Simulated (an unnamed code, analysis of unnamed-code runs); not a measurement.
# The self-interstitial N_i (6-fold void) in AlN (F-43m) at charge −3, part 2 of 2

Aim: the structure, spin and electronic states of N_i (6-fold void) in AlN (F-43m) with charge −3. The model is a cell of 54 host atoms with 1 N put in.

unnamed code; plane-wave PAW DFT, PBE; relaxation and single points of a defect supercell at fixed charge in a uniform background.

So far: Set-up; Geometry, PBE.

## 3. Single point

Level of this step: plane-wave PAW DFT, PBE; single point of a charged defect supercell on the structure relaxed with PBE; PAW set soft_1 (unnamed code).

The relaxed structure is kept and the sampling changed to a 2×2×2 shifted mesh. This run also reports how far each state near the gap is spread, and the spin density at the nuclei.

The sampling is now a 2×2×2 shifted mesh.

qm3_M2.point/input.yaml

```yaml
crystal:
  checkpoint: "../qm3_M2.relax_smeared.run"
  host: checkpoint
total_charge: -3
basis:
  ecutwfc: 420
  xc_grid: 2
hamiltonian:
  xc: pbe
  pseudopotentials: { kind: paw, paw: { folder: soft_1 } }
kpoints:
  mp_grid: { grid: [2, 2, 2], shift: [0.5, 0.5, 0.5] }
magnetization:
  spin_polarized: true
  initial_magnetization: 2
  spin_locking: { lock_magnetization: hard }
scf:
  occupations: { method: fermi_dirac, width: 0.01 }
  max_iter: 60
output:
  forces: true
  eigenvalues: true
  charged_corrections:
    epsilon: 4.64
    static_epsilon: 8.51
    defect_position: [0.875, 0.208333, 0.208333]
  eigenstates: { localisation: true }
  populations: true
  efg: {}
  band_densities: [{ bands: [v1, v1] }, { bands: [c1, c1] }]
  write_density: true
  write_potential: true
  volumetric_format: npy
checkpoint:
  read: "../qm3_M2.relax_smeared.run"
  write: "../qm3_M2.point.run"
  compress: false
  write_wavefunctions: false
  write_every: 100000
```

Run with:

```console
dft run input.yaml --threads 4 --pin off --max-ram 7536MiB --backend cpu --events-out ev --progress --plain --runs-dir out
```

Numbers of over 12 decimals in the logs are rounded to 6 here.

The program printed:

```text
[...]
Warning: the atoms were moved onto the symmetric positions of the space group found under crystal.symmetry.tolerance 1.0e-5 (fractional; [...]
Warning: at least one further symmetry operation maps every atom of the structure, as the run holds it, onto an atom to within 2.73e-5 (fractional), and is not used: no operation is sought that the atoms, as the run holds them, miss by more than 2.00e-5, [...]
Warning: crystal.symmetry: narrowed to the stabiliser of the k-point mesh — unitary ops 2 → 1; [...]
Warning: checkpoint.read: the run can stay near the saved state's solution: 50 site(s) moved relative to the saved geometry (max |Δs| = 9.214e-6 fractional); [...]
crystal.checkpoint: the structure is that of <dir>, a `relax` run, at its step 15: its result, under pbe at a charge of -3 e; 55 atoms read, 0 with a starting moment; crystal.structure_sha256 for this input is
[...]
Crystal: 55 atoms, lattice volume = 575.972 Å³
Basis set: ecut = 420 eV, 11191 PW (Γ), exchange–correlation on 128×128×128 points (8 copies of the dense FFT grid, shifted against one another)
Bands: 168, of which v1, the nominal top of the filled ones, is band 112 counted from 1 (111 counted from 0)
Symmetry: 1 space group operations
k-points: 4 of 8 (time reversal used)
[...]
Starting moments: Σ|m| = 2 μB on 55 of 55 sites; this step starts from the density that it was given
[...]
iter 1 solved again at ethr=1.98e-4 eV; its pass at ethr=3.10e-3 eV (dr2=4.44e-1 eV) is discarded
[...]
SCF iter   9: F=-25302.613934 eV  HF=-25302.613934 eV  |F-HF|=2.25e-9  |Δ(HF+E_count)|=   2.24e-8  Δρ=4.27e-7 (↑4.27e-7 ↓4.27e-7)  dr2=3.74e-9  dr2_m=1.17e-10  M=2.000 μB ∫|m|=2.108 μB  ethr=1.23e-11  ⟨swp⟩=6.1  Hψ=5303  notcnv=0
SCF 1 converged in 9 iterations: F = -25302.613934 eV  dr2 = 3.74e-9
[...]
SCF converged after 9 iterations
Stability checked in part: among states of this total moment the steps that led to this state did not find it unstable. No probe was made; neither looks for a lower state of another moment (fixed_total_moment; see scf.lower_state_search)
Magnetization: 2.0000 μB (113.0000 up, 111.0000 down)
Absolute magnetization: 2.1102 μB (∫|ρ↑−ρ↓|, with the PAW one-centre terms)
[...]
Per-site moments (μB) at R_I (Å): [(0.0026034, 0.747958), (0.00191998, 0.747925), (0.00402446, 0.752319), [... 52 left out ...]
Free energy (F): -25302.613934 eV
[...]
Internal energy: -25302.613933 eV  (E = F + TS)
E sigma→0 (E₀):  -25302.613933 eV
Entropy (-TS):   -0.000001 eV (-0.000 meV/atom)
Fermi energy:    10.311648 (↑ 11.076573, ↓ 9.143316) eV
[...]
--- Forces (eV/Å), atoms counted from 1 ---
  atom   1  Al     0.00356706    -0.06107597    -0.08419681
  atom   2  N      0.02689948     0.00330892     0.00642794
  atom   3  Al     0.04282175    -0.05345587     0.04008744
  [... 3 atoms left out ...]
  atom   7  Al     0.04039362     0.03990856    -0.04958605
  [... 1 atom left out ...]
  atom   9  Al    -0.05365502    -0.05413539    -0.05312626
  [... 28 atoms left out ...]
  atom  38  N     -0.00061856    -0.00057119     0.01381938
  atom  39  Al    -0.01824255    -0.01793835     0.01483220
  atom  40  N      0.00693960     0.00593215    -0.12778854
  [... 3 atoms left out ...]
  atom  44  N      0.00424417     0.02834309     0.00627620
  atom  45  Al    -0.05364375     0.04301275     0.04009873
  [... 9 atoms left out ...]
  atom  55  N      0.00942147     0.00789851     0.00052835
  max |Σ_I F_I| component: 1.02e-5 eV/Å
--- PAW observables at the nuclei: V_zz in 10²¹ V/m², potentials from the cell's mean, atoms counted from 1 ---
  [... 2 lines on atoms farther from the defect left out ...]
  atom   2  N  V_zz =    -2.339422   η = 0.3109   by run symmetry: allowed
            electrostatic potential = -517.256806 V   contact ρ = 1415.227325 e/Å³   contact ρ_s (e/Å³): all electrons +0.080301, valence +0.080267
  atom   3  Al V_zz =    -3.849209   η = 0.3622   by run symmetry: allowed
[...]
atom   7  Al V_zz =    -3.846815   η = 0.3614   by run symmetry: allowed
[...]
atom   9  Al V_zz =    -3.848340   η = 0.3619   by run symmetry: allowed
[...]
atom  38  N  V_zz =    +0.237576   η = 0.4880   by run symmetry: allowed
[...]
atom  39  Al V_zz =    -0.868216   η = 0.4287   by run symmetry: allowed
[...]
atom  40  N  V_zz =    +0.663675   η = 0.6309   by run symmetry: allowed
[...]
atom  44  N  V_zz =    -2.338885   η = 0.3111   by run symmetry: allowed
[...]
atom  45  Al V_zz =    -3.850390   η = 0.3624   by run symmetry: allowed
[...]
atom  55  N  V_zz =    +9.138832   η = 0.0026   by run symmetry: allowed
[...]
--- Charged-cell corrections in eV (Makov–Payne, q = -3.000 e, ε = 4.640 of the electrons, 8.510 with the ions) ---
[...]
E_corr1          = +4.847882  (monopole, q²α_M/2εL)
  F Makov-Payne    = n/a  (the rows are of the electrons' constant alone; dft place-levels tells what screens the charge)
[...]
--- Band table (eV; the first three rows and the last of 8) ---
[...]
[... further k-points left out ...]
--- Löwdin populations: 55 sites ---
  site symbol       q [e]    m [muB]
     0     Al      1.9993     0.0294
     1      N      6.0201     0.0056
     2     Al      1.9755     0.0075
  [... 3 atoms left out ...]
     6     Al      1.9757     0.0078
  [... 1 atom left out ...]
     8     Al      1.9755     0.0077
  [... 28 atoms left out ...]
    37      N      6.0144     0.0076
    38     Al      1.9968     0.0359
    39      N      5.9494     0.1838
  [... 3 atoms left out ...]
    43      N      6.0201     0.0056
    44     Al      1.9756     0.0075
  [... 9 atoms left out ...]
    54      N      5.9619     0.5688
  spilling = 0.008323 (of n_electrons = 224.000000)
--- Band densities, each state counted as filled ---
  window                                       electrons  max residual (eV)  cut levels
  bands: [v1, v1]                    1.000000 + 1.000000             1.1e-4           0
  bands: [c1, c1]                    1.000000 + 1.000000             1.2e-4           0
```

Run time: 59 s. Hardware: 4 threads of Arm Neoverse V2, shared host; peak memory 2.2 GiB.

Under PBE at a 2×2×2 shifted mesh the largest force component on this structure is 0.13 eV/Å, so it isn't at rest in these settings.

From eigenstates.tsv, first k-point; energies on the run's zero. The participation number counts the atoms that a state is spread over, of 55; bands count from 0.

```csv
spin,band,energy (eV),occupation,participation,largest share on,share
down,105,6.712,1.00,14.2,N8,0.18
down,106,6.712,1.00,14.3,N46,0.13
down,107,6.936,1.00,14.5,N12,0.14
down,108,6.946,1.00,16.5,N16,0.12
down,109,8.437,1.00,5.0,N55,0.41
down,110,8.529,1.00,5.5,N55,0.38
down,111,9.653,0.00,4.3,N55,0.42
down,112,11.209,0.00,48.3,Al37,0.03
down,113,11.385,0.00,51.0,Al37,0.03
down,114,11.405,0.00,50.1,Al37,0.03
down,115,11.500,0.00,49.7,N36,0.03
up,107,6.904,1.00,13.2,N12,0.16
up,108,6.924,1.00,17.1,N28,0.12
up,109,8.249,1.00,5.2,N55,0.40
up,110,8.362,1.00,5.9,N55,0.36
up,111,8.620,1.00,4.5,N55,0.39
up,112,10.970,1.00,46.1,Al37,0.03
up,113,11.183,0.00,49.6,Al37,0.03
up,114,11.233,0.00,48.5,Al37,0.04
up,115,11.334,0.00,50.5,Al37,0.03
up,116,11.915,0.00,48.4,Al11,0.04
up,117,11.949,0.00,48.3,Al15,0.03
```

Under PBE at the first k-point of a 2×2×2 shifted mesh, the highest filled state is spin up, spread over 46 of 55 atoms, and the lowest empty one, 1.32 eV below it, is spin down, spread over 4 of 55 atoms.

Löwdin populations of the atoms near the centre, and their excess over far atoms of the same element, which can also hold differences between inequivalent host sites (the log counts sites from 0):

```csv
atom,distance from the centre (Å),electrons,excess
N55,0.94,5.962,-0.058
Al7,1.70,1.976,-0.021
Al3,1.78,1.976,-0.021
Al45,1.78,1.976,-0.021
N40,1.90,5.949,-0.071
N2,2.05,6.020,0.000
N44,2.05,6.020,0.000
Al9,2.76,1.975,-0.021
```

The largest moments in the atoms' spheres: N55 0.41, N40 0.14, N8 0.14, Al39 0.00, Al41 0.00, Al13 0.00 μB.

Isotropic hyperfine couplings from the contact spin densities (Fermi contact term with core polarisation, no dipolar part), the largest:

```csv
atom,isotope,distance from the centre (Å),contact spin density (e/Å³),A (MHz)
N40,14N,1.90,0.932,22.3
N8,14N,2.92,0.931,22.3
Al39,27Al,2.85,0.0999,8.6
Al13,27Al,4.19,0.0834,7.2
Al25,27Al,4.19,0.0834,7.2
Al41,27Al,3.59,0.0802,6.9
N55,14N,0.94,0.251,6.0
N38,14N,2.87,0.251,6.0
Al35,27Al,6.08,0.0659,5.7
Al1,27Al,2.92,0.0657,5.7
```

Spin density in the ac plane at fractional y = 0.208, through the centre, with atoms of N within 0.45 Å of it.

Ten even steps from '0' (0.00 e/Å³) to '9' (0.57 e/Å³), each cell a mean:
```
00000000000000000000000000
00000000000000000000000000
00000000000000000000000000
00000000000000000000000000
00000000000000000000000000
00000000000000000000000000
00000000000000000000000000
00000000000000000000000000
00000000000000000000000000
00000000000000000000000000
00000000000000000000000000
00000000000000000000000000
00000000000000000000000000
00000000000000000000000000
00000000000000000000000000
00000000000000000000012200
00000000000000000000015920
00000000000000000000003950
10000000000000000000000210
00000000000000000000000000
00000000000000000000000000
00000000000000000000000000
00000000000000000000000000
00000000000000000000000000
```
Columns run along a (9.3 Å), rows up along c (9.3 Å). Atoms in or near the plane, at fractional coordinates: N at (0.92, 0.25).

Electrostatic potential energy in the ac plane at fractional y = 0.208, through the centre, with atoms of N within 0.45 Å of it. With pseudopotentials it is smooth inside the atoms' cores, unlike the true potential.

Ten even steps from '_' (-1 eV) to '@' (12 eV), each cell a mean:
```
**++++**%%%%%%%%##**==++**##%%####**++++**##%%%%%%##
%%%%%%%%%%%%%%%%%%%%######%%%%############%%%%%%%%%%
%%@@@@@@@@@@%%%%%%%%%%@@@@@@%%%%##%%%%@@@@@@@@%%%%%%
%%%%@@@@@@@@%%%%##%%@@@@@@@@@@%%####%%@@@@@@@@%%%%##
**##%%@@@@@@%%##****##@@@@@@@@%%******%%@@@@@@%%##**
::==**%%@@@@%%**==--++##@@@@@@##++----++%%@@@@%%##==
..__--**%%@@%%**--__..++##%%%%%%**::__::**%%@@%%##++
--..::++##%%%%##++::..--**%%%%%%##++::::++##%%%%%%**
**++++**##%%%%####**++++**##%%%%####**++**##%%%%%%##
%%%%####%%%%%%##%%%%####%%%%%%%%%%%%%%%%%%%%%%%%%%%%
%%@@@@@@@@%%%%%%%%%%@@@@@@@@@@%%%%%%%%@@@@@@@@%%%%%%
%%@@@@@@@@@@%%####%%@@@@@@@@@@@@%%%%%%@@@@@@@@%%####
++##@@@@@@@@%%##****##@@@@@@@@@@%%####%%@@@@@@%%**++
..--**@@@@@@%%**==--==##@@@@@@@@##++++**%%@@@@%%**::
____--##@@@@%%##==__..++##@@@@@@##++----**%%@@%%##--
::__::**%%%%%%##++--..--**%%%%%%%%**==--++##==::++++
**++++**##%%%%%%##**++++**##%%%%%%##**++****______::
==%%##%%%%%%%%%%%%%%####%%%%%%%%%%%%%%%%%%%%--______
--@@@@@@@@@@%%%%%%%%@@@@@@@@%%%%%%%%%%@@@@@@%%--____
**@@@@@@@@@@%%####%%%%@@@@@@@@%%##%%%%@@@@@@@@%%++--
**##@@@@@@@@%%##****##@@@@@@@@%%****##%%@@@@@@%%##**
..--**%%@@@@%%**--::==##@@@@@@##++--==**%%@@@@%%**::
____--##%%@@%%**--__..==##%%%%%%++::..--**%%@@%%**::
..__::**%%%%%%##++::..--**##%%%%**==::::++##%%%%##++
```
Columns run along a (9.3 Å; values clipped at the 3rd and 97th percentile), rows up along c (9.3 Å). Atoms in or near the plane, at fractional coordinates: N at (0.92, 0.25).

Valence density in the ac plane at fractional y = 0.208, through the centre, with atoms of N within 0.45 Å of it. It is the smooth field of the valence electrons, not physical close to the nuclei.

Ten steps, logarithmic in the rise over the least value, from '_' (0.1 e/Å³) to '@' (3.3 e/Å³), each cell a mean:
```
--======::..__..::--====--::....::--======--::....::
::::----::..____..::::--::::........::----::..____..
............__................................__....
::....______..::::::..______..::::::::..______..::::
==--::..____::--====--..____..::--==--::..____..--==
++++==::..__::--++++==--..__..::==++++==--..__..--==
++**++--::....--++****++--....::==++**++==::....--==
++++++==::....::==++**++==::....--==++++++--....::--
--======--......::========::..__..--======--::__..::
..::----::........::----::::..____..::::--::..____..
............................__..............__......
::....______..::::::..________..::::..________..::::
==--::..____::--====--..____..::--==--::______..::--
======::..__::--++++++--..__..::==++++==::::::::--==
==++++--::....--++****++--....::==++++++============
========::....::==++**++==::....--==++++++++**####++
++==----::..__..::======--::..__..--======++##@@@@##
##==::::....____..::::--::::..____..::::--==##@@@@@@
##++::..______......................____..::++##@@@@
**==::______..::::::..______....::::..______::++**##
++==::______::--====--..____..::--==--::..____::==++
====--..____::--++++==--..__..::==++++==::..__..::==
++++==--..__..--++****==--....::==++**++==::....::==
==++++==::....::==++++++==::....--==++++++--....::--
```
Columns run along a (9.3 Å), rows up along c (9.3 Å). Atoms in or near the plane, at fractional coordinates: N at (0.92, 0.25).

From the caveats of place-levels on the PBE run of this state at a 2×2×2 shifted mesh, each cut to its opening words:

- charge −3 (2 μB): it parts from the run at its places by a charge that spreads by about 1.9 Å along one vector (1.3 Å or more is wide), by the spins about the atoms, where the [...]
- charge −3 (2 μB): the far atoms show a dipole or second moment of the defect's charge, for which the correction takes or leaves out 0.085 eV: further moments aren't read, and [...]
- charge −3 (2 μB): its displacements don't fall off away from the defect: farther atoms stand 0.022 Å off the host's places
- charge −3 (2 μB): its moments are held at its close (magnetization.spin_locking), by a field of 0.659 eV a Bohr magneton, and its energy and levels are of the state that this [...]

## 4. What came out

| Quantity | Value |
| --- | --- |
| charge | −3 |
| total moment | 2.00 μB, locked in the input |
| energy over the lowest state of this charge, uncorrected | 1.37 eV |
| energy gained in the first finished relaxation of this state as set up | 6.89 eV, from the start as set up |
| largest displacement from the places given at the start | 0.94 Å |
| neighbours of N55 | Al 1.82, Al 1.82, Al 1.82, Al 1.82, N 2.28, N 2.28 Å |
| highest filled state at the first k-point | spin up, spread over 46 of 55 atoms |
| lowest empty state at the first k-point | 1.32 eV below it, spin down, spread over 4 of 55 atoms |

**Reading.** At charge −3 the cell relaxes by 6.89 eV from its start (a figure that depends in part on that start) in its first finished relaxation; after the last one (PBE) atoms stand up to 0.94 Å from the places given at the start; at the first k-point the highest filled state is spread over 46 of 55 atoms and the lowest empty one lies 1.32 eV below it. place-levels (PBE) holds charge −3 at 0 μB (lowest) and 2 μB (1.14 eV over the lowest). Another run of this charge, with another spin or start, lies 1.37 eV lower under PBE at a 2×2×2 shifted mesh, so this is not the ground state. The energy fell by 6.891 eV from the randomly displaced start; against the sites as typed, N55 ends farthest off, by 0.94 Å, once the mean shift is taken out. N55 ends 0.94 Å from where it was put, so the defect's name tells the start alone. Limits: PBE makes the gap too small and tends to spread out bound carriers; force components of up to 0.13 eV/Å remain in a run at the final settings.

[Logs are printed without paths, hosts, clocks, repeated set-up lines and the standing remarks that a program may print on its own settings, such as how far it seeks lower states.]

[Hosts, paths, dates, database ids (printed as entryN), source tags and the programs' standing remarks are cut or masked in the printed files.]

[A defect's name tells the site on which it was built; relaxed atoms can leave that site.]

[For some hosts the program warned that the k-mesh of the response run may be too coarse for force constants and the static dielectric constant; such warnings are not shown here.]
